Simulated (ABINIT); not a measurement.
# Li2HN (R3m): G0W0 in ABINIT against the k mesh

Wanted: the cheapest k mesh that holds the gap of Li2HN (R3m).

Method: PBEsol and many-body steps on it, plane waves, in ABINIT 10.8.3.

Report form: the programs' logs are mostly left out.

## Step 1: The structure

It takes space group R3m (No. 160, trigonal). The conventional cell has a = 3.603 Å, b = 3.603 Å, c = 9.097 Å, α = 90.00°, β = 90.00°, γ = 120.00°. Li has 1 H at 1.76 Å and 3 N at 2.09 Å nearest. Nearest to Li lie 4 N at 2.07 to 2.29 Å and 3 H at 2.08 Å. Nearest to H lie 1 N at 1.03 Å and 4 Li at 1.76 to 2.08 Å. Nearest to N lie 1 H at 1.03 Å and 7 Li at 2.07 to 2.29 Å. Farther neighbours and most contacts between anions are not listed.

The cell and positions are those that the Materials Project relaxed with its own functionals (PBE, PBE+U or r2SCAN), kept fixed.

## Step 2: Empty states on the mesh, 4×4×4 mesh, 91 bands

This step: ABINIT 10.8.3; DFT, PBEsol, plane waves, norm-conserving pseudopotentials.

The sums over transitions need many empty states on a uniform mesh; this step solves for them.

File run.abi:

```
acell 3*1.0 Angstrom
rprim 
  1.801550854310 1.040125870694 3.032341226900
  -1.801550854310 1.040125870694 3.032341226900
  0.000000000000 -2.080251741389 3.032341226900
ntypat 3
znucl 3 1 7
natom 4
typat 1 1 2 3
xred 
  0.282210000000 0.282210000000 0.282210000000
  0.747246000000 0.747246000000 0.747246000000
  0.088517000000 0.088517000000 0.088517000000
  0.975026000000 0.975026000000 0.975026000000
pp_dirpath "pseudos"
pseudos "Li.upf, H.upf, N.upf"
ecut 36
ngkpt 4 4 4
nshiftk 1
shiftk 0 0 0
kptopt 1
chksymbreak 0
irdden 1
istwfk *1
nband 91
prtvol 0
optdriver 6
gwr_task "HDIAGO"
paral_kgb 0
occopt 1
indata_prefix "in"
outdata_prefix "out"
tmpdata_prefix "tmp"
```

The run is started by

```sh
OMP_NUM_THREADS=1 mpirun -n 4 abinit run.abi > log
```

Elapsed: 45 s, on 4 MPI ranks of Arm Neoverse V1, shared host; peak memory 1.5 GiB; 3 min of CPU time.

Numbers from this step:

- gap: 2.408 eV
- k of the valence top: 0, 0, 0
- k of the conduction bottom: 0, 0, 0
- least direct gap: 2.408 eV
- k points computed: 13
- lowest point of the top converged band, above the valence top: 89.4854 eV

On this mesh the gap is 2.408 eV.

The density comes from a self-consistent run that is not shown.

## Step 3: Empty states on the mesh, 2×2×2 mesh, 29 bands

Edit run.abi of step 2 so:

```diff
@@ -17,3 +17,3 @@
 ecut 36
-ngkpt 4 4 4
+ngkpt 2 2 2
 nshiftk 1
@@ -22,10 +22,10 @@
 chksymbreak 0
+iscf -2
 irdden 1
 istwfk *1
-nband 91
+nband 29
+nbdbuf 4
+tolwfr 1e-09
+nstep 60
 prtvol 0
-optdriver 6
-gwr_task "HDIAGO"
-paral_kgb 0
-occopt 1
 indata_prefix "in"
```

Elapsed: 3 s, on 4 MPI ranks; peak memory 0.07 GiB.

Numbers from this step:

```
gap                                                           : 2.408 eV
k of the valence top                                          : 0, 0, 0
k of the conduction bottom                                    : 0, 0, 0
least direct gap                                              : 2.408 eV
k points computed                                             : 4
lowest point of the top converged band, above the valence top : 32.71 eV
```

On this mesh the gap is 2.408 eV.

## Step 4: Empty states on the mesh, 6×6×6 mesh, 29 bands

Edit run.abi of step 3 so:

```diff
@@ -17,3 +17,3 @@
 ecut 36
-ngkpt 2 2 2
+ngkpt 6 6 6
 nshiftk 1
```

The job ended after 9.9 s (4 MPI ranks; peak memory 0.27 GiB).

This step gave:

```yaml
gap: 2.408 eV
k_of_the_valence_top: 0, 0, 0
k_of_the_conduction_bottom: 0, 0, 0
least_direct_gap: 2.408 eV
k_points_computed: 32
lowest_point_of_the_top_converged_band_above_the_valence_top: 31.44 eV
```

On this mesh the gap is 2.408 eV.

## Step 5: Empty states on the mesh, 8×8×8 mesh, 29 bands

Edit run.abi of step 4 so:

```diff
@@ -17,3 +17,3 @@
 ecut 36
-ngkpt 6 6 6
+ngkpt 8 8 8
 nshiftk 1
```

Run time: 19 s. Hardware: 4 MPI ranks; peak memory 0.31 GiB.

Numbers from this step:

```
gap                                                           : 2.408 eV
k of the valence top                                          : 0, 0, 0
k of the conduction bottom                                    : 0, 0, 0
least direct gap                                              : 2.408 eV
k points computed                                             : 65
lowest point of the top converged band, above the valence top : 31.46 eV
```

On this mesh the gap is 2.408 eV.

## Step 6: Screening, 2×2×2 mesh, 25 bands, screening to 106.1 eV

The RPA dielectric matrix is built and inverted for each q.

This step: RPA screening on PBEsol, plane waves, norm-conserving pseudopotentials.

Edit run.abi of step 5 so:

```diff
@@ -17,3 +17,3 @@
 ecut 36
-ngkpt 8 8 8
+ngkpt 2 2 2
 nshiftk 1
@@ -22,10 +22,11 @@
 chksymbreak 0
-iscf -2
-irdden 1
 istwfk *1
-nband 29
-nbdbuf 4
-tolwfr 1e-09
-nstep 60
-prtvol 0
+occopt 1
+irdwfk 1
+optdriver 3
+nband 25
+ecuteps 3.9
+inclvkb 2
+awtr 1
+symchi 1
 indata_prefix "in"
```

Wall time 2.2 s (4 MPI ranks); peak memory 0.08 GiB; 8.6 s of CPU time.

Numbers from this step:

```yaml
eps_infinity_with_local_fields_on_this_mesh_along_the_program_s_q_direction: 5.668
the_same_without_local_fields: 6.478
plasma_frequency: 22.03 eV
plane_waves_in_the_screening_matrix: 71
```

Local fields lower ε∞ by 13 %. On a Γ-centred mesh this coarse the value itself is usually too large, while a short band sum pulls it down.

## Step 7: 2×2×2

This step: G0W0 on PBEsol, plane waves, norm-conserving pseudopotentials.

Edit run.abi of step 6 so:

```diff
@@ -25,8 +25,15 @@
 irdwfk 1
-optdriver 3
+optdriver 4
 nband 25
+gwcalctyp 0
+ecutsigx 36
+symsigma 1
+nkptgw 1
+kptgw 
+  0.0000000000 0.0000000000 0.0000000000
+bdgw 
+  5 8
 ecuteps 3.9
-inclvkb 2
-awtr 1
-symchi 1
+irdscr 1
+ppmodel 1
 indata_prefix "in"
```

It took 2.2 s on 4 MPI ranks; peak memory 0.09 GiB; 8.3 s of CPU time.

This step gave:

| Property | Result |
| --- | --- |
| G0W0 gap on the points computed | 3.614 eV |
| starting gap on the mesh | 2.408 eV |
| k of the valence top | 0, 0, 0 |
| k of the conduction bottom | 0, 0, 0 |
| Z at the valence top | 0.776 |
| Z at the conduction bottom | 0.818 |
| least direct G0W0 gap on the computed points | 3.614 eV |

## Step 8: Screening, 4×4×4 mesh, 25 bands, screening to 106.1 eV

This step: RPA screening on PBEsol, plane waves, norm-conserving pseudopotentials.

Edit run.abi of step 7 so:

```diff
@@ -17,3 +17,3 @@
 ecut 36
-ngkpt 2 2 2
+ngkpt 4 4 4
 nshiftk 1
@@ -25,15 +25,8 @@
 irdwfk 1
-optdriver 4
+optdriver 3
 nband 25
-gwcalctyp 0
-ecutsigx 36
-symsigma 1
-nkptgw 1
-kptgw 
-  0.0000000000 0.0000000000 0.0000000000
-bdgw 
-  5 8
 ecuteps 3.9
-irdscr 1
-ppmodel 1
+inclvkb 2
+awtr 1
+symchi 1
 indata_prefix "in"
```

It took 4.9 s on 4 MPI ranks; peak memory 0.42 GiB.

Numbers from this step:

| Quantity | Value |
| --- | --- |
| ε∞ with local fields, on this mesh, along the program's q direction | 3.623 |
| the same without local fields | 4.121 |
| plasma frequency | 22.03 eV |
| plane waves in the screening matrix | 71 |

## Step 9: 4×4×4

The self-energy is evaluated for the states that the input lists, and the levels follow from it, in one-shot runs by the linearised quasiparticle equation.

This step: G0W0 on PBEsol, plane waves, norm-conserving pseudopotentials.

Edit run.abi of step 8 so:

```diff
@@ -25,8 +25,15 @@
 irdwfk 1
-optdriver 3
+optdriver 4
 nband 25
+gwcalctyp 0
+ecutsigx 36
+symsigma 1
+nkptgw 1
+kptgw 
+  0.0000000000 0.0000000000 0.0000000000
+bdgw 
+  5 8
 ecuteps 3.9
-inclvkb 2
-awtr 1
-symchi 1
+irdscr 1
+ppmodel 1
 indata_prefix "in"
```

The job ended after 2.4 s (4 MPI ranks; peak memory 0.13 GiB).

This step gave:

- G0W0 gap on the points computed: 3.894 eV
- starting gap on the mesh: 2.408 eV
- k of the valence top: 0, 0, 0
- k of the conduction bottom: 0, 0, 0
- Z at the valence top: 0.774
- Z at the conduction bottom: 0.82
- least direct G0W0 gap on the computed points: 3.894 eV

The gap on the mesh goes from 2.41 eV to 3.89 eV, a correction of +1.49 eV.

## Step 10: Screening, 6×6×6 mesh, 25 bands, screening to 106.1 eV

This step: RPA screening on PBEsol, plane waves, norm-conserving pseudopotentials.

Edit run.abi of step 9 so:

```diff
@@ -17,3 +17,3 @@
 ecut 36
-ngkpt 4 4 4
+ngkpt 6 6 6
 nshiftk 1
@@ -25,15 +25,8 @@
 irdwfk 1
-optdriver 4
+optdriver 3
 nband 25
-gwcalctyp 0
-ecutsigx 36
-symsigma 1
-nkptgw 1
-kptgw 
-  0.0000000000 0.0000000000 0.0000000000
-bdgw 
-  5 8
 ecuteps 3.9
-irdscr 1
-ppmodel 1
+inclvkb 2
+awtr 1
+symchi 1
 indata_prefix "in"
```

It took 27 s on 4 MPI ranks; peak memory 0.7 GiB; 1.8 min of CPU time.

Numbers from this step:

| Quantity | Value |
| --- | --- |
| ε∞ with local fields, on this mesh, along the program's q direction | 3.487 |
| the same without local fields | 3.977 |
| plasma frequency | 22.03 eV |
| plane waves in the screening matrix | 71 |

## Step 11: 6×6×6

This step: G0W0 on PBEsol, plane waves, norm-conserving pseudopotentials.

Edit run.abi of step 10 so:

```diff
@@ -25,8 +25,15 @@
 irdwfk 1
-optdriver 3
+optdriver 4
 nband 25
+gwcalctyp 0
+ecutsigx 36
+symsigma 1
+nkptgw 1
+kptgw 
+  0.0000000000 0.0000000000 0.0000000000
+bdgw 
+  5 8
 ecuteps 3.9
-inclvkb 2
-awtr 1
-symchi 1
+irdscr 1
+ppmodel 1
 indata_prefix "in"
```

Elapsed: 2.9 s, on 4 MPI ranks; peak memory 0.21 GiB; 11 s of CPU time.

Numbers from this step:

* G0W0 gap on the points computed: 3.898 eV
* starting gap on the mesh: 2.408 eV
* k of the valence top: 0, 0, 0
* k of the conduction bottom: 0, 0, 0
* least direct G0W0 gap on the computed points: 3.898 eV

Against the run before, the gap moves by +0.004 eV.

## Step 12: Screening, 8×8×8 mesh, 25 bands, screening to 106.1 eV

This step: RPA screening on PBEsol, plane waves, norm-conserving pseudopotentials.

Edit run.abi of step 11 so:

```diff
@@ -17,3 +17,3 @@
 ecut 36
-ngkpt 6 6 6
+ngkpt 8 8 8
 nshiftk 1
@@ -25,15 +25,8 @@
 irdwfk 1
-optdriver 4
+optdriver 3
 nband 25
-gwcalctyp 0
-ecutsigx 36
-symsigma 1
-nkptgw 1
-kptgw 
-  0.0000000000 0.0000000000 0.0000000000
-bdgw 
-  5 8
 ecuteps 3.9
-irdscr 1
-ppmodel 1
+inclvkb 2
+awtr 1
+symchi 1
 indata_prefix "in"
```

Wall time 2.1 min (4 MPI ranks); peak memory 1.2 GiB.

Numbers from this step:

* ε∞ with local fields, on this mesh, along the program's q direction: 3.477
* the same without local fields: 3.966
* plasma frequency: 22.03 eV
* plane waves in the screening matrix: 71

## Step 13: 8×8×8

This step: G0W0 on PBEsol, plane waves, norm-conserving pseudopotentials.

Edit run.abi of step 12 so:

```diff
@@ -25,8 +25,15 @@
 irdwfk 1
-optdriver 3
+optdriver 4
 nband 25
+gwcalctyp 0
+ecutsigx 36
+symsigma 1
+nkptgw 1
+kptgw 
+  0.0000000000 0.0000000000 0.0000000000
+bdgw 
+  5 8
 ecuteps 3.9
-inclvkb 2
-awtr 1
-symchi 1
+irdscr 1
+ppmodel 1
 indata_prefix "in"
```

Wall time 3.7 s (4 MPI ranks); peak memory 0.8 GiB.

This step gave:

```yaml
g0w0_gap_on_the_points_computed: 3.893 eV
starting_gap_on_the_mesh: 2.408 eV
k_of_the_valence_top: 0, 0, 0
k_of_the_conduction_bottom: 0, 0, 0
least_direct_g0w0_gap_on_the_computed_points: 3.893 eV
```

Against the run before, the gap moves by −0.005 eV.

## Step 14: Side by side

Times are wall times on 4 MPI ranks of Arm Neoverse V1, shared host, good to a factor of about two. A run's time includes the screening step that it read.

| run | mesh | bands | screening cutoff (eV) | DFT gap (eV) | gap on the mesh (eV) | direct (eV) | ε∞ used | time |
| --- | --- | --- | --- | --- | --- | --- | --- | --- |
| 2×2×2 | 2×2×2 | 25 | 106.1 | 2.408 | 3.614 | 3.614 | 5.67 | 4.4 s |
| 4×4×4 | 4×4×4 | 25 | 106.1 | 2.408 | 3.894 | 3.894 | 3.62 | 7.3 s |
| 6×6×6 | 6×6×6 | 25 | 106.1 | 2.408 | 3.898 | 3.898 | 3.49 | 29 s |
| 8×8×8 | 8×8×8 | 25 | 106.1 | 2.408 | 3.893 | 3.893 | 3.48 | 2.2 min |

## Step 15: Summary of results

```json
{
 "2×2×2": "3.614 eV",
 "4×4×4": "3.894 eV",
 "6×6×6": "3.898 eV",
 "8×8×8": "3.893 eV",
 "known limits": "not at the basis limit; coarse k mesh"
}
```

In words: The setting moved: k mesh. From 2×2×2 to 8×8×8 the gap moves by +0.28 eV, for 30 times the time. It holds to 0.03 eV from 4×4×4 on. Bands and screening cutoff are coupled, so a series along one setting does not show full convergence. Bands and cutoff are finite, so the gap is not at the basis limit. The miss can reach some tenths of an eV and take either sign; the mesh is an error of its own. In the G0W0 runs levels were corrected at 1 k point alone, so a gap called «on the mesh» is the least over those, and an edge elsewhere would be missed. The 2×2×2 mesh is coarse for this cell, which bears on the long-range parts of exchange and screening.

[Paths, hosts, dates, memory and timing lines, banners, echoed tables and standing remarks are left out of the program output.]

[Logs are printed without paths, hosts, clocks, repeated set-up lines and the standing remarks that a program may print on its own settings, such as how far it seeks lower states.]

[Runs of the session that timed out or met a known fault of the program may be left out.]

[Hosts, paths, dates, database ids (printed as entryN), source tags and the programs' standing remarks are cut or masked in the printed files.]

[G0W0 gaps are taken among the corrected bands and points alone; a level outside them can change the order at an edge.]

[Where the unnamed code stands beside ABINIT at settings called matched, ABINIT's density can come from a denser mesh and the files from another edition; pairs whose starting gaps differed by over 0.03 eV were left out, so agreement reads better than it is.]
